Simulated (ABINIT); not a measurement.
# BeSe (F-43m): G0W0 in ABINIT against the screening cutoff in the self-energy

Wanted: the cheapest screening cutoff in the self-energy that holds the gap of BeSe (F-43m).

Calculated with ABINIT 10.8.3; PBE and many-body steps on it, plane waves.

The database entry behind the starting cell differs from later determinations by our own check (about 1.3 % short), so it need not match the best structure at ambient conditions.

### 1. The starting structure

It takes space group F-43m (No. 216, cubic). The conventional cell has a = 5.070 Å, b = 5.070 Å, c = 5.070 Å, α = 90.00°, β = 90.00°, γ = 90.00°. Be has 4 Se at 2.20 Å nearest. Nearest to Se lie 4 Be at 2.20 Å. Farther neighbours and most contacts between anions are not listed.

The cell and positions come from the Crystallography Open Database and are kept as given unless a step says otherwise.

### 2. Screening, 4×4×4 mesh, 83 bands, screening to 176.9 eV

This step: ABINIT 10.8.3; RPA screening on PBE, plane waves, norm-conserving pseudopotentials.

The RPA dielectric matrix is built and inverted for each q.

File run.abi:

```
acell 3*1.0 Angstrom
rprim 
  -0.000000000000 2.535000000000 2.535000000000
  2.535000000000 0.000000000000 2.535000000000
  2.535000000000 2.535000000000 -0.000000000000
ntypat 2
znucl 4 34
natom 2
typat 1 2
xred 
  0.000000000000 0.000000000000 0.000000000000
  0.250000000000 0.250000000000 0.250000000000
pp_dirpath "pseudos"
pseudos "Be.upf, Se.upf"
ecut 39
ngkpt 4 4 4
nshiftk 1
shiftk 0 0 0
kptopt 1
chksymbreak 0
istwfk *1
occopt 1
irdwfk 1
optdriver 3
nband 83
ecuteps 6.5
inclvkb 2
awtr 1
symchi 1
indata_prefix "in"
outdata_prefix "out"
tmpdata_prefix "tmp"
```

Started as:

```bash
OMP_NUM_THREADS=1 mpirun -n 4 abinit run.abi > log
```

The log of the run:

```text
.Version 10.8.3 of ABINIT. v10.8.2 released Aug 2026.

 Symmetries : space group F-4 3 m (#216); Bravais cF (face-center cubic)
[... echo of the input left out ...]
== DATASET  1 ==================================================================
-   mpi_nproc: 4, omp_nthreads: 1 (-1 if OMP is not activated)

--- !DatasetInfo
iteration_state: {dtset: 1, }
dimensions: {natom: 2, nkpt: 8, mband: 83, nsppol: 1, nspinor: 1, nspden: 1, mpw: 2637, }
cutoff_energies: {ecut:  39.0, pawecutdg:  -1.0, }
electrons: {nelect:   2.00000000E+01, charge:   0.00000000E+00, occopt:   1.00000000E+00, tsmear:   1.00000000E-02, }

 SCREENING: Calculation of the susceptibility and dielectric matrices

 Based on a program developped by R.W. Godby, V. Olevano, G. Onida, and L. Reining.
 Incorporated in ABINIT by V. Olevano, G.-M. Rignanese, and M. Torrent.
.Using double precision arithmetic ; gwpc =  8

[... cell and pseudopotentials left out ...]
--------------------------------------------------------------------------------

 ==== K-mesh for the wavefunctions ====
 Number of points in the irreducible wedge :     8
[... list of points left out ...]
 Together with 24 symmetry operations and time-reversal symmetry
 yields    64 points in the full Brillouin Zone.

 ==== Q-mesh for the screening function ====
 Number of points in the irreducible wedge :     8
[... list of points left out ...]
 Together with 24 symmetry operations and time-reversal symmetry
 yields    64 points in the full Brillouin Zone.

 setmesh: FFT mesh size selected  =    27x   27x   27
          total number of points  =        19683

 vcoul_init : cutoff-mode = AUXILIARY_FUNCTION
 q-points for optical limit:   1
     1)      0.000010    0.000020    0.000030

- screening: taking advantage of time-reversal symmetry
- Maximum band index for partially occupied states nbvw = 10
- Remaining bands to be divided among processors   nbcw = 73
- Number of bands treated by each node ~18

 Number of electrons calculated from density =   20.0000; Expected =   20.0000
 average of density, n =  0.090964
 r_s =    1.3794
 omega_plasma =   29.0931 [eV]

 calculating chi0 at frequencies [eV] :
  1    0.000000E+00    0.000000E+00
  2    0.000000E+00    2.909312E+01

--------------------------------------------------------------------------------
  q-point number  1        q = ( 0.000000, 0.000000, 0.000000) [r.l.u.]
--------------------------------------------------------------------------------
[... chi0 elements left out ...]
 For q-point:  0.000010 0.000020 0.000030
  dielectric constant =   6.9363
  dielectric constant without local fields =   7.9192

  Average fulfillment of the sum rule on Im[epsilon] for q-point    1 :     62.69  [%]
[... wings left out ...]
  q-point number  2        q = ( 0.250000, 0.000000, 0.000000) [r.l.u.]
--------------------------------------------------------------------------------
[... chi0 elements left out ...]
  Average fulfillment of the sum rule on Im[epsilon] for q-point    2 :     75.41  [%]

 [... 6 further q-points ...]
```

Wall time 30 s (4 MPI ranks of Arm Neoverse N1, shared host); peak memory 0.6 GiB.

This step gave:

```
ε∞ with local fields, on this mesh, along the program's q direction : 6.936
the same without local fields                                       : 7.919
plasma frequency                                                    : 29.09 eV
plane waves in the screening matrix                                 : 169
```

Local fields lower ε∞ by 12 %. On a Γ-centred mesh this coarse the value itself is usually too large, while a short band sum pulls it down.

### 3. 0.7 Ha

This step: G0W0 on PBE, plane waves, norm-conserving pseudopotentials.

Edit run.abi of step 2 so:

```diff
@@ -23,8 +23,17 @@
 irdwfk 1
-optdriver 3
+optdriver 4
 nband 83
-ecuteps 6.5
-inclvkb 2
-awtr 1
-symchi 1
+gwcalctyp 0
+ecutsigx 39
+symsigma 1
+nkptgw 2
+kptgw 
+  0.0000000000 0.0000000000 0.0000000000
+  0.5000000000 0.5000000000 0.0000000000
+bdgw 
+  8 14
+  9 12
+ecuteps 0.7
+irdscr 1
+ppmodel 1
 indata_prefix "in"
```

The log of the run:

```text
.Version 10.8.3 of ABINIT. v10.8.2 released Aug 2026.

 Symmetries : space group F-4 3 m (#216); Bravais cF (face-center cubic)
[... echo of the input left out ...]
== DATASET  1 ==================================================================
-   mpi_nproc: 4, omp_nthreads: 1 (-1 if OMP is not activated)

--- !DatasetInfo
iteration_state: {dtset: 1, }
dimensions: {natom: 2, nkpt: 8, mband: 83, nsppol: 1, nspinor: 1, nspden: 1, mpw: 2637, }
cutoff_energies: {ecut:  39.0, pawecutdg:  -1.0, }
electrons: {nelect:   2.00000000E+01, charge:   0.00000000E+00, occopt:   1.00000000E+00, tsmear:   1.00000000E-02, }

 SIGMA: Calculation of the GW corrections

 Based on a program developped by R.W. Godby, V. Olevano, G. Onida, and L. Reining.
 Incorporated in ABINIT by V. Olevano, G.-M. Rignanese, and M. Torrent.
.Using double precision arithmetic ; gwpc =  8

[... cell and pseudopotentials left out ...]
--------------------------------------------------------------------------------

 ==== K-mesh for the wavefunctions ====
 Number of points in the irreducible wedge :     8
[... list of points left out ...]
 Together with 24 symmetry operations and time-reversal symmetry
 yields    64 points in the full Brillouin Zone.

 ==== Q-mesh for screening function ====
 Number of points in the irreducible wedge :     8
[... list of points left out ...]
 Together with 24 symmetry operations and time-reversal symmetry
 yields    64 points in the full Brillouin Zone.

 vcoul_init : cutoff-mode = AUXILIARY_FUNCTION
 q-points for optical limit:   1
     1)      0.000010    0.000020    0.000030
 setmesh: FFT mesh size selected  =    40x   40x   40
          total number of points  =        64000

 Number of electrons calculated from density =   20.0000; Expected =   20.0000
 average of density, n =  0.090964
 r_s =    1.3794
 omega_plasma =   29.0931 [eV]

 === KS Band Gaps ===
  >>>> For spin  1
   Minimum direct gap =   4.6980 [eV], located at k-point      :   0.0000  0.0000  0.0000
   Fundamental gap    =   2.5364 [eV], Top of valence bands at :   0.0000  0.0000  0.0000
                                       Bottom of conduction at :   0.5000  0.5000  0.0000
 SIGMA fundamental parameters:
 PLASMON POLE MODEL  1
 number of plane-waves for SigmaX                 2637
 number of plane-waves for SigmaC and W              9
 number of plane-waves for wavefunctions          2637
 number of bands                                    83
 number of independent spin polarizations            1
 number of spinorial components                      1
 number of k-points in IBZ                           8
 number of q-points in IBZ                           8
 number of symmetry operations                      24
 number of k-points in BZ                           64
 number of q-points in BZ                           64
 number of frequencies for dSigma/dE                 9
 frequency step for dSigma/dE [eV]                0.25
 number of omega for Sigma on real axis              0
 max omega for Sigma on real axis  [eV]           0.00
 zcut for avoiding poles [eV]                     0.10

 EPSILON^-1 parameters (SCR file):
 dimension of the eps^-1 matrix on file            169
 dimension of the eps^-1 matrix used                 9
 number of plane-waves for wavefunctions          2637
 number of bands                                    83
 number of q-points in IBZ                           8
 number of frequencies                               2
 number of real frequencies                          1
 number of imag frequencies                          1

 matrix elements of self-energy operator (all in [eV])

 Perturbative Calculation

--- !SelfEnergy_ee
iteration_state: {dtset: 1, }
kpoint     : [   0.000,    0.000,    0.000, ]
spin       : 1
KS_gap     :    4.698
QP_gap     :    6.511
Delta_QP_KS:    1.813
data: !SigmaeeData |
     Band     E0 <VxcDFT>   SigX SigC(E0)      Z dSigC/dE  Sig(E)    E-E0       E
        8   4.095 -14.348 -18.023   2.290   0.841  -0.190 -15.512  -1.164   2.931
        9   4.095 -14.348 -18.023   2.290   0.841  -0.190 -15.512  -1.164   2.931
       10   4.095 -14.348 -18.023   2.290   0.841  -0.190 -15.512  -1.164   2.931
       11   8.793 -12.390  -7.761  -3.855   0.838  -0.193 -11.741   0.649   9.441
       12   9.119 -10.924  -5.780  -3.625   0.837  -0.195  -9.653   1.271  10.389
       13   9.119 -10.924  -5.780  -3.625   0.837  -0.195  -9.653   1.271  10.389
       14   9.119 -10.924  -5.780  -3.625   0.837  -0.195  -9.653   1.271  10.389

--- !SelfEnergy_ee
iteration_state: {dtset: 1, }
kpoint     : [   0.500,    0.500,    0.000, ]
spin       : 1
KS_gap     :    5.347
QP_gap     :    7.155
Delta_QP_KS:    1.809
data: !SigmaeeData |
     Band     E0 <VxcDFT>   SigX SigC(E0)      Z dSigC/dE  Sig(E)    E-E0       E
        9   1.285 -12.815 -17.053   2.848   0.825  -0.213 -13.961  -1.147   0.138
       10   1.285 -12.815 -17.053   2.848   0.825  -0.213 -13.961  -1.147   0.138
       11   6.631  -9.438  -5.262  -3.390   0.842  -0.188  -8.776   0.662   7.293
       12   8.295 -10.266  -5.601  -3.550   0.840  -0.190  -9.329   0.937   9.232

== END DATASET(S) ==============================================================
================================================================================

 -outvars: echo values of variables after computation  --------
           etotal      0.0000000000E+00
            nband          83
             nkpt           8
          spgroup         216
 [... the other variables as echoed above ...]

 Calculation completed.
```

Run time: 4.2 s. Hardware: 4 MPI ranks; peak memory 0.52 GiB; 16 s of CPU time.

Numbers from this step:

```
G0W0 gap on the points computed              : 4.362 eV
starting gap on the mesh                     : 2.536 eV
k of the valence top                         : 0, 0, 0
k of the conduction bottom                   : 0.5, 0.5, 0
Z at the valence top                         : 0.841
Z at the conduction bottom                   : 0.842
least direct G0W0 gap on the computed points : 6.510 eV
```

### 4. 1.3 Ha

Edit run.abi of step 3 so:

```diff
@@ -35,3 +35,3 @@
   9 12
-ecuteps 0.7
+ecuteps 1.3
 irdscr 1
```

The log of the run:

```text
.Version 10.8.3 of ABINIT. v10.8.2 released Aug 2026.

 Symmetries : space group F-4 3 m (#216); Bravais cF (face-center cubic)
[... echo of the input left out ...]
== DATASET  1 ==================================================================
-   mpi_nproc: 4, omp_nthreads: 1 (-1 if OMP is not activated)

--- !DatasetInfo
iteration_state: {dtset: 1, }
dimensions: {natom: 2, nkpt: 8, mband: 83, nsppol: 1, nspinor: 1, nspden: 1, mpw: 2637, }
cutoff_energies: {ecut:  39.0, pawecutdg:  -1.0, }
electrons: {nelect:   2.00000000E+01, charge:   0.00000000E+00, occopt:   1.00000000E+00, tsmear:   1.00000000E-02, }

 SIGMA: Calculation of the GW corrections

 Based on a program developped by R.W. Godby, V. Olevano, G. Onida, and L. Reining.
 Incorporated in ABINIT by V. Olevano, G.-M. Rignanese, and M. Torrent.
.Using double precision arithmetic ; gwpc =  8

[... cell and pseudopotentials left out ...]
--------------------------------------------------------------------------------

 ==== K-mesh for the wavefunctions ====
 Number of points in the irreducible wedge :     8
[... list of points left out ...]
 Together with 24 symmetry operations and time-reversal symmetry
 yields    64 points in the full Brillouin Zone.

 ==== Q-mesh for screening function ====
 Number of points in the irreducible wedge :     8
[... list of points left out ...]
 Together with 24 symmetry operations and time-reversal symmetry
 yields    64 points in the full Brillouin Zone.

 vcoul_init : cutoff-mode = AUXILIARY_FUNCTION
 q-points for optical limit:   1
     1)      0.000010    0.000020    0.000030
 setmesh: FFT mesh size selected  =    40x   40x   40
          total number of points  =        64000

 Number of electrons calculated from density =   20.0000; Expected =   20.0000
[...]
number of omega for Sigma on real axis              0
 max omega for Sigma on real axis  [eV]           0.00
 zcut for avoiding poles [eV]                     0.10

 EPSILON^-1 parameters (SCR file):
 dimension of the eps^-1 matrix on file            169
 dimension of the eps^-1 matrix used                15
 number of plane-waves for wavefunctions          2637
 number of bands                                    83
 number of q-points in IBZ                           8
 number of frequencies                               2
 number of real frequencies                          1
 number of imag frequencies                          1

 matrix elements of self-energy operator (all in [eV])

 Perturbative Calculation

--- !SelfEnergy_ee
iteration_state: {dtset: 1, }
kpoint     : [   0.000,    0.000,    0.000, ]
spin       : 1
KS_gap     :    4.698
QP_gap     :    6.254
Delta_QP_KS:    1.556
data: !SigmaeeData |
     Band     E0 <VxcDFT>   SigX SigC(E0)      Z dSigC/dE  Sig(E)    E-E0       E
        8   4.095 -14.348 -18.023   2.220   0.826  -0.211 -15.549  -1.202   2.893
        9   4.095 -14.348 -18.023   2.220   0.826  -0.211 -15.549  -1.202   2.893
       10   4.095 -14.348 -18.023   2.220   0.826  -0.211 -15.549  -1.202   2.893
[...]
--- !SelfEnergy_ee
iteration_state: {dtset: 1, }
kpoint     : [   0.500,    0.500,    0.000, ]
spin       : 1
KS_gap     :    5.347
QP_gap     :    6.938
Delta_QP_KS:    1.591
data: !SigmaeeData |
     Band     E0 <VxcDFT>   SigX SigC(E0)      Z dSigC/dE  Sig(E)    E-E0       E
[...]
11   6.631  -9.438  -5.262  -3.725   0.833  -0.201  -9.062   0.376   7.008
       12   8.295 -10.266  -5.601  -3.781   0.829  -0.206  -9.533   0.733   9.027

== END DATASET(S) ==============================================================
================================================================================

 -outvars: echo values of variables after computation  --------
           etotal      0.0000000000E+00
            nband          83
             nkpt           8
          spgroup         216
 [... the other variables as echoed above ...]

 Calculation completed.
```

Wall time 4.2 s (4 MPI ranks); peak memory 0.43 GiB.

This step gave:

```
G0W0 gap on the points computed              : 4.115 eV
starting gap on the mesh                     : 2.536 eV
k of the valence top                         : 0, 0, 0
k of the conduction bottom                   : 0.5, 0.5, 0
Z at the valence top                         : 0.826
Z at the conduction bottom                   : 0.833
least direct G0W0 gap on the computed points : 6.254 eV
```

### 5. 2.3 Ha

The self-energy is evaluated for the states that the input lists, and the levels follow from it, in one-shot runs by the linearised quasiparticle equation.

Edit run.abi of step 4 so:

```diff
@@ -35,3 +35,3 @@
   9 12
-ecuteps 1.3
+ecuteps 2.3
 irdscr 1
```

The log of the run:

```text
.Version 10.8.3 of ABINIT. v10.8.2 released Aug 2026.

 Symmetries : space group F-4 3 m (#216); Bravais cF (face-center cubic)
[... echo of the input left out ...]
== DATASET  1 ==================================================================
-   mpi_nproc: 4, omp_nthreads: 1 (-1 if OMP is not activated)

--- !DatasetInfo
iteration_state: {dtset: 1, }
dimensions: {natom: 2, nkpt: 8, mband: 83, nsppol: 1, nspinor: 1, nspden: 1, mpw: 2637, }
cutoff_energies: {ecut:  39.0, pawecutdg:  -1.0, }
[...]
Band     E0 <VxcDFT>   SigX SigC(E0)      Z dSigC/dE  Sig(E)    E-E0       E
[...]
11   6.631  -9.438  -5.262  -3.821   0.830  -0.204  -9.143   0.295   6.926
       12   8.295 -10.266  -5.601  -3.922   0.826  -0.211  -9.652   0.614   8.909

== END DATASET(S) ==============================================================
================================================================================

 -outvars: echo values of variables after computation  --------
           etotal      0.0000000000E+00
            nband          83
             nkpt           8
          spgroup         216
 [... the other variables as echoed above ...]

 Calculation completed.
```

The job ended after 4.3 s (4 MPI ranks; peak memory 0.44 GiB; 17 s of CPU time).

Numbers from this step:

* G0W0 gap on the points computed: 4.111 eV
* starting gap on the mesh: 2.536 eV
* k of the valence top: 0, 0, 0
* k of the conduction bottom: 0.5, 0.5, 0
* least direct G0W0 gap on the computed points: 6.270 eV

The gap on the mesh goes from 2.54 eV to 4.11 eV, a correction of +1.57 eV.

[end of part 1 of 2]

[Paths, hosts, dates, memory and timing lines, banners, echoed tables and standing remarks are left out of the program output.]

[Logs are printed without paths, hosts, clocks, repeated set-up lines and the standing remarks that a program may print on its own settings, such as how far it seeks lower states.]

[Runs of the session that timed out or met a known fault of the program may be left out.]

[Hosts, paths, dates, database ids (printed as entryN), source tags and the programs' standing remarks are cut or masked in the printed files.]

[G0W0 gaps are taken among the corrected bands and points alone; a level outside them can change the order at an edge.]

[Where the unnamed code stands beside ABINIT at settings called matched, ABINIT's density can come from a denser mesh and the files from another edition; pairs whose starting gaps differed by over 0.03 eV were left out, so agreement reads better than it is.]
